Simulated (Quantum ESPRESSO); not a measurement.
# Bands by layer and vacuum level of monolayer T-TiTe2, part 7 of 7

How far below the vacuum do the levels of monolayer T-TiTe2 lie, and where along the normal do they sit? Spin–orbit coupling is left out of the bands unless a step names it.

What experiments report for this system:
- Band energy, conduction band minimum at M against Fermi level: -0.08 eV (ARPES, 21.2 eV photons; MBE-grown single layer, measured above the CDW transition; Relative to Fermi level, so depends on doping and substrate charge transfer; telluride end of the alloy series). “Controlling the Charge Density Wave Transition in Single-Layer TiTe2xSe2(1–x) Alloys by Band Gap Engineering”, 2023, pmc:10786161.

Quantum ESPRESSO 7.5; DFT, PBEsol, plane waves, ultrasoft GBRV pseudopotentials, scalar-relativistic.

So far. Step 2 (The crystal that the slab is cut from: self-consistent …): The run ends at a pressure of -2.23 GPa, with forces up to 0.10 eV/Å. Step 4 (Projected DOS and spectra): At the Fermi level the DOS is 1.29 states/eV a cell, and on the broadened curves Ti 3d holds 69 % of the total there.

## (8) Bands by layer (continued)

A(k,E), middle over k along the path and E. Zero: Fermi level.

Ten even steps from '_' (0.00 eV⁻¹) to '@' (1.99 eV⁻¹), each cell a mean:
```
______________________________________....__........________
____________________________________________________________
______________________::--::..______________________________
__..::::::::..__..::--::__..::::..::..::----------::::::..__
++--..______::==--..__________::::::::::..________..::::==++
__..::::::::..____________________....______....______....__
@@@@@@%%%%##****++==--..__..::==++++**##%%%%@@@@@@@@@@@@@@@@
----========------::::--==--::....__________......::----==--
______________......==******++--::----::::::::::::..________
________________..::..______....::::..........______________
______________....................____....__________________
::::....__..::::::::--++++++--::--::....::::::::::::::::::::
....::::....______::::______::::__________..::::::--::......
______..........::______________::..__......__________..____
....____..::--::__________________::--..________________....
..........______..::::::..::::::::..____..______________....
____________________________________________________________
____________________________________________________________
____________________________________________________________
____________________________________________________________
____________________________________________________________
____________________________________________________________
```
Columns: k along the path (Å⁻¹) from 0 to 2.62; rows upwards: E (eV) from -7.7 to 5.08.

Peaks of A(k,E) at the labelled points: for each region the eleven nearest the zero at most, each over 6 % of that point's highest, and the highest may be left out; weight and spread sum the levels within three half widths or 0.3 eV, so near peaks share levels. Peaks of the spectral function, the first 40 of 78 rows:

| point | weight on | E (eV) | A (1/eV) | weight near the peak | rms spread of levels (eV) |
| --- | --- | --- | --- | --- | --- |
| K | total | -3.86 | 5.026 | 3 | 0.1 |
| K | total | -3.66 | 8.497 | 3 | 0.1 |
| K | total | -2.62 | 4.136 | 1 | 0 |
| K | total | -1.86 | 8.032 | 2 | 0 |
| K | total | 0.98 | 4.583 | 3 | 0.136 |
| K | total | 1.26 | 8.264 | 3 | 0.136 |
| K | total | 2.52 | 7.923 | 2 | 0 |
| K | top | -3.86 | 1.555 | 0.882 | 0.102 |
| K | top | -3.66 | 2.423 | 0.882 | 0.102 |
| K | top | -2.62 | 1.597 | 0.391 | 0 |
| K | top | -1.86 | 2.14 | 0.532 | 0 |
| K | top | 0.98 | 0.19 | 0.237 | 0.097 |
| K | top | 1.26 | 0.834 | 0.237 | 0.097 |
| K | top | 2.52 | 1.416 | 0.358 | 0 |
| K | middle | -3.66 | 1.154 | 0.351 | 0.086 |
| K | middle | -1.86 | 1.91 | 0.478 | 0 |
| K | middle | 0.98 | 2.617 | 1.731 | 0.136 |
| K | middle | 1.26 | 4.777 | 1.731 | 0.136 |
| K | middle | 2.52 | 3.135 | 0.79 | 0 |
| Γ | total | -4.18 | 3.995 | 1 | 0 |
| Γ | total | -1.62 | 8.12 | 2 | 0 |
| Γ | total | -1.22 | 4.292 | 1 | 0 |
| Γ | total | 0.4 | 8.569 | 3 | 0.098 |
| Γ | total | 0.6 | 5.271 | 3 | 0.098 |
| Γ | total | 1.1 | 8.096 | 2 | 0 |
| Γ | total | 3.5 | 8.097 | 2 | 0 |
| Γ | total | 4.04 | 4.275 | 1 | 0 |
| Γ | total | 4.56 | 4.245 | 1 | 0 |
| Γ | total | 5 | 4.163 | 1 | 0 |
| Γ | top | -4.18 | 1.015 | 0.254 | 0 |
| Γ | top | -1.62 | 1.21 | 0.292 | 0 |
| Γ | top | -1.22 | 1.265 | 0.307 | 0 |
| Γ | top | 0.42 | 0.435 | 0.237 | 0.097 |
| Γ | top | 0.62 | 0.757 | 0.237 | 0.097 |
| Γ | top | 1.1 | 2.835 | 0.714 | 0 |
| Γ | top | 3.5 | 2.574 | 0.639 | 0 |
| Γ | top | 4.04 | 0.976 | 0.223 | 0 |
| Γ | top | 4.56 | 1.196 | 0.285 | 0 |
| Γ | top | 5 | 0.87 | 0.206 | 0 |
| Γ | middle | -4.18 | 1.352 | 0.339 | 0 |

States with weight above 0.08 nearest the zero at K of the zone, within the window kept, -4.8 to 5.1 eV (levels that the program groups as degenerate share a row):

| E (eV) | weight, total | weight, top | weight, middle |
| --- | --- | --- | --- |
| -3.87 | 1.00 | 0.32 | 0.07 |
| -3.66 | 2.00 | 0.57 | 0.28 |
| -2.62 | 1.00 | 0.39 | 0.02 |
| -1.86 | 2.00 | 0.53 | 0.48 |
| 0.98 | 1.00 | 0.03 | 0.57 |
| 1.26 | 2.00 | 0.21 | 1.16 |
| 2.51 | 2.00 | 0.36 | 0.79 |

States with weight above 0.08 nearest the zero at Γ of the zone, within the window kept, -4.8 to 5.1 eV (levels that the program groups as degenerate share a row):

| E (eV) | weight, total | weight, top | weight, middle |
| --- | --- | --- | --- |
| -4.18 | 1.00 | 0.25 | 0.34 |
| -1.62 | 2.00 | 0.29 | 0.83 |
| -1.21 | 1.00 | 0.31 | 0.10 |
| 0.40 | 2.00 | 0.08 | 1.20 |
| 0.61 | 1.00 | 0.16 | 0.30 |
| 1.09 | 2.00 | 0.71 | 0.08 |
| 3.50 | 2.00 | 0.64 | 0.51 |
| 4.04 | 1.00 | 0.22 | 0.02 |
| 4.56 | 1.00 | 0.28 | 0.03 |
| 5.00 | 1.00 | 0.21 | 0.04 |

States with weight above 0.08 nearest the zero at M of the zone, within the window kept, -4.8 to 5.1 eV (levels that the program groups as degenerate share a row):

| E (eV) | weight, total | weight, top | weight, middle |
| --- | --- | --- | --- |
| -3.93 | 1.00 | 0.35 | 0.07 |
| -2.24 | 1.00 | 0.24 | 0.29 |
| -1.81 | 1.00 | 0.23 | 0.17 |
| -1.69 | 1.00 | 0.30 | 0.18 |
| -0.73 | 1.00 | 0.33 | 0.08 |
| -0.06 | 1.00 | 0.15 | 0.33 |
| 1.17 | 1.00 | 0.01 | 0.82 |
| 1.48 | 1.00 | 0.03 | 0.66 |
| 3.11 | 1.00 | 0.21 | 0.30 |
| 3.17 | 1.00 | 0.28 | 0.24 |

## (9) Another try: self-consistent run

In this try the input is made faulty on purpose, to show what that does.

This step: DFT, PBEsol, plane waves, ultrasoft GBRV pseudopotentials, scalar-relativistic; changed: ecutrho = 40.0 (Quantum ESPRESSO 7.5).

Input file scf.in:

```
&control
  calculation = 'scf'
  prefix = 'pes'
  outdir = './tmp'
  pseudo_dir = './pp'
  tprnfor = .true.
/
&system
  ibrav = 0
  nat = 3
  ntyp = 2
  ecutwfc = 40.0
  ecutrho = 40.0
  occupations = 'smearing'
  nbnd = 20
  smearing = 'fd'
  degauss = 0.00147
/
&electrons
  conv_thr = 1.8e-08
  mixing_beta = 0.3
  electron_maxstep = 100
  mixing_mode = 'local-TF'
/
ATOMIC_SPECIES
Te 127.6000 te_pbesol_v1.uspp.F.UPF
Ti 47.8670 ti_pbesol_v1.4.uspp.F.UPF
CELL_PARAMETERS angstrom
 3.777000210 0.000000000 0.000000000
 -1.888500100 3.270976610 0.000000000
 0.000000000 0.000000000 18.415349950
ATOMIC_POSITIONS crystal
Te 0.666666670 0.333333330 0.591387910
Ti 0.000000000 0.000000000 0.500000000
Te 0.333333330 0.666666670 0.408612090
K_POINTS automatic
12 12 1 0 0 0
```

On the command line:

```
OMP_NUM_THREADS=1 mpirun -n 4 pw.x -nk 4 -in scf.in > scf.out
```

Output:

```text
[banner, memory and clock lines left out]
Program PWSCF v.7.5 starts

          URL

 %%%%%%%%%%%%%%%%%%%%%%%%%%%%%%%%%%%%%%%%%%%%%%%%%%%%%%%%%%%%%%%%%%%%%%%%%%%%%%
     Error in routine set_cutoff (1):
     ecutrho <= ecutwfc?!?
 %%%%%%%%%%%%%%%%%%%%%%%%%%%%%%%%%%%%%%%%%%%%%%%%%%%%%%%%%%%%%%%%%%%%%%%%%%%%%%

     stopping ...
MPI_ABORT was invoked on rank 2 in communicator MPI_COMM_WORLD
  Errorcode: 1

NOTE: invoking MPI_ABORT causes Open MPI to kill all MPI processes.
You may or may not see output from other processes, depending on
exactly when Open MPI kills them.

"abort". This may have caused other processes in the application to be
terminated by signals sent by prterun (as reported here).
```

Elapsed: 0.69 s, on 4 MPI ranks of AMD EPYC 9R45, shared host.

The run ended with an error.

The program's message: “Error in routine set_cutoff (1): ecutrho <= ecutwfc?!?”

The change that led to it: ecutrho = 40.0.

## (10) What came out

* work function: 4.98 eV

**Reading.** The Fermi level of monolayer T-TiTe2 lies 4.98 eV below the vacuum. No difference from the measured values is worked out, since they weren't matched one to one with these outputs. The k-mesh is coarse for a metal, so the DOS at the Fermi level and fine peaks carry mesh artefacts. The in-plane lattice is the parent's, not this functional's own. Small or evenly spaced maxima in the DOS and spectra can be ripples of the k-mesh. Spin–orbit coupling is left out, which matters for the heavy atoms here.

[Logs are printed without paths, hosts, clocks, repeated set-up lines and the standing remarks that a program may print on its own settings, such as how far it seeks lower states.]

[Hosts, paths, dates, database ids (printed as entryN), source tags and the programs' standing remarks are cut or masked in the printed files.]

[Maps of the electrostatic potential energy from the unnamed code leave out the sawtooth potential of an applied field or a dipole correction, so their vacuum need not be flat; work functions include it.]
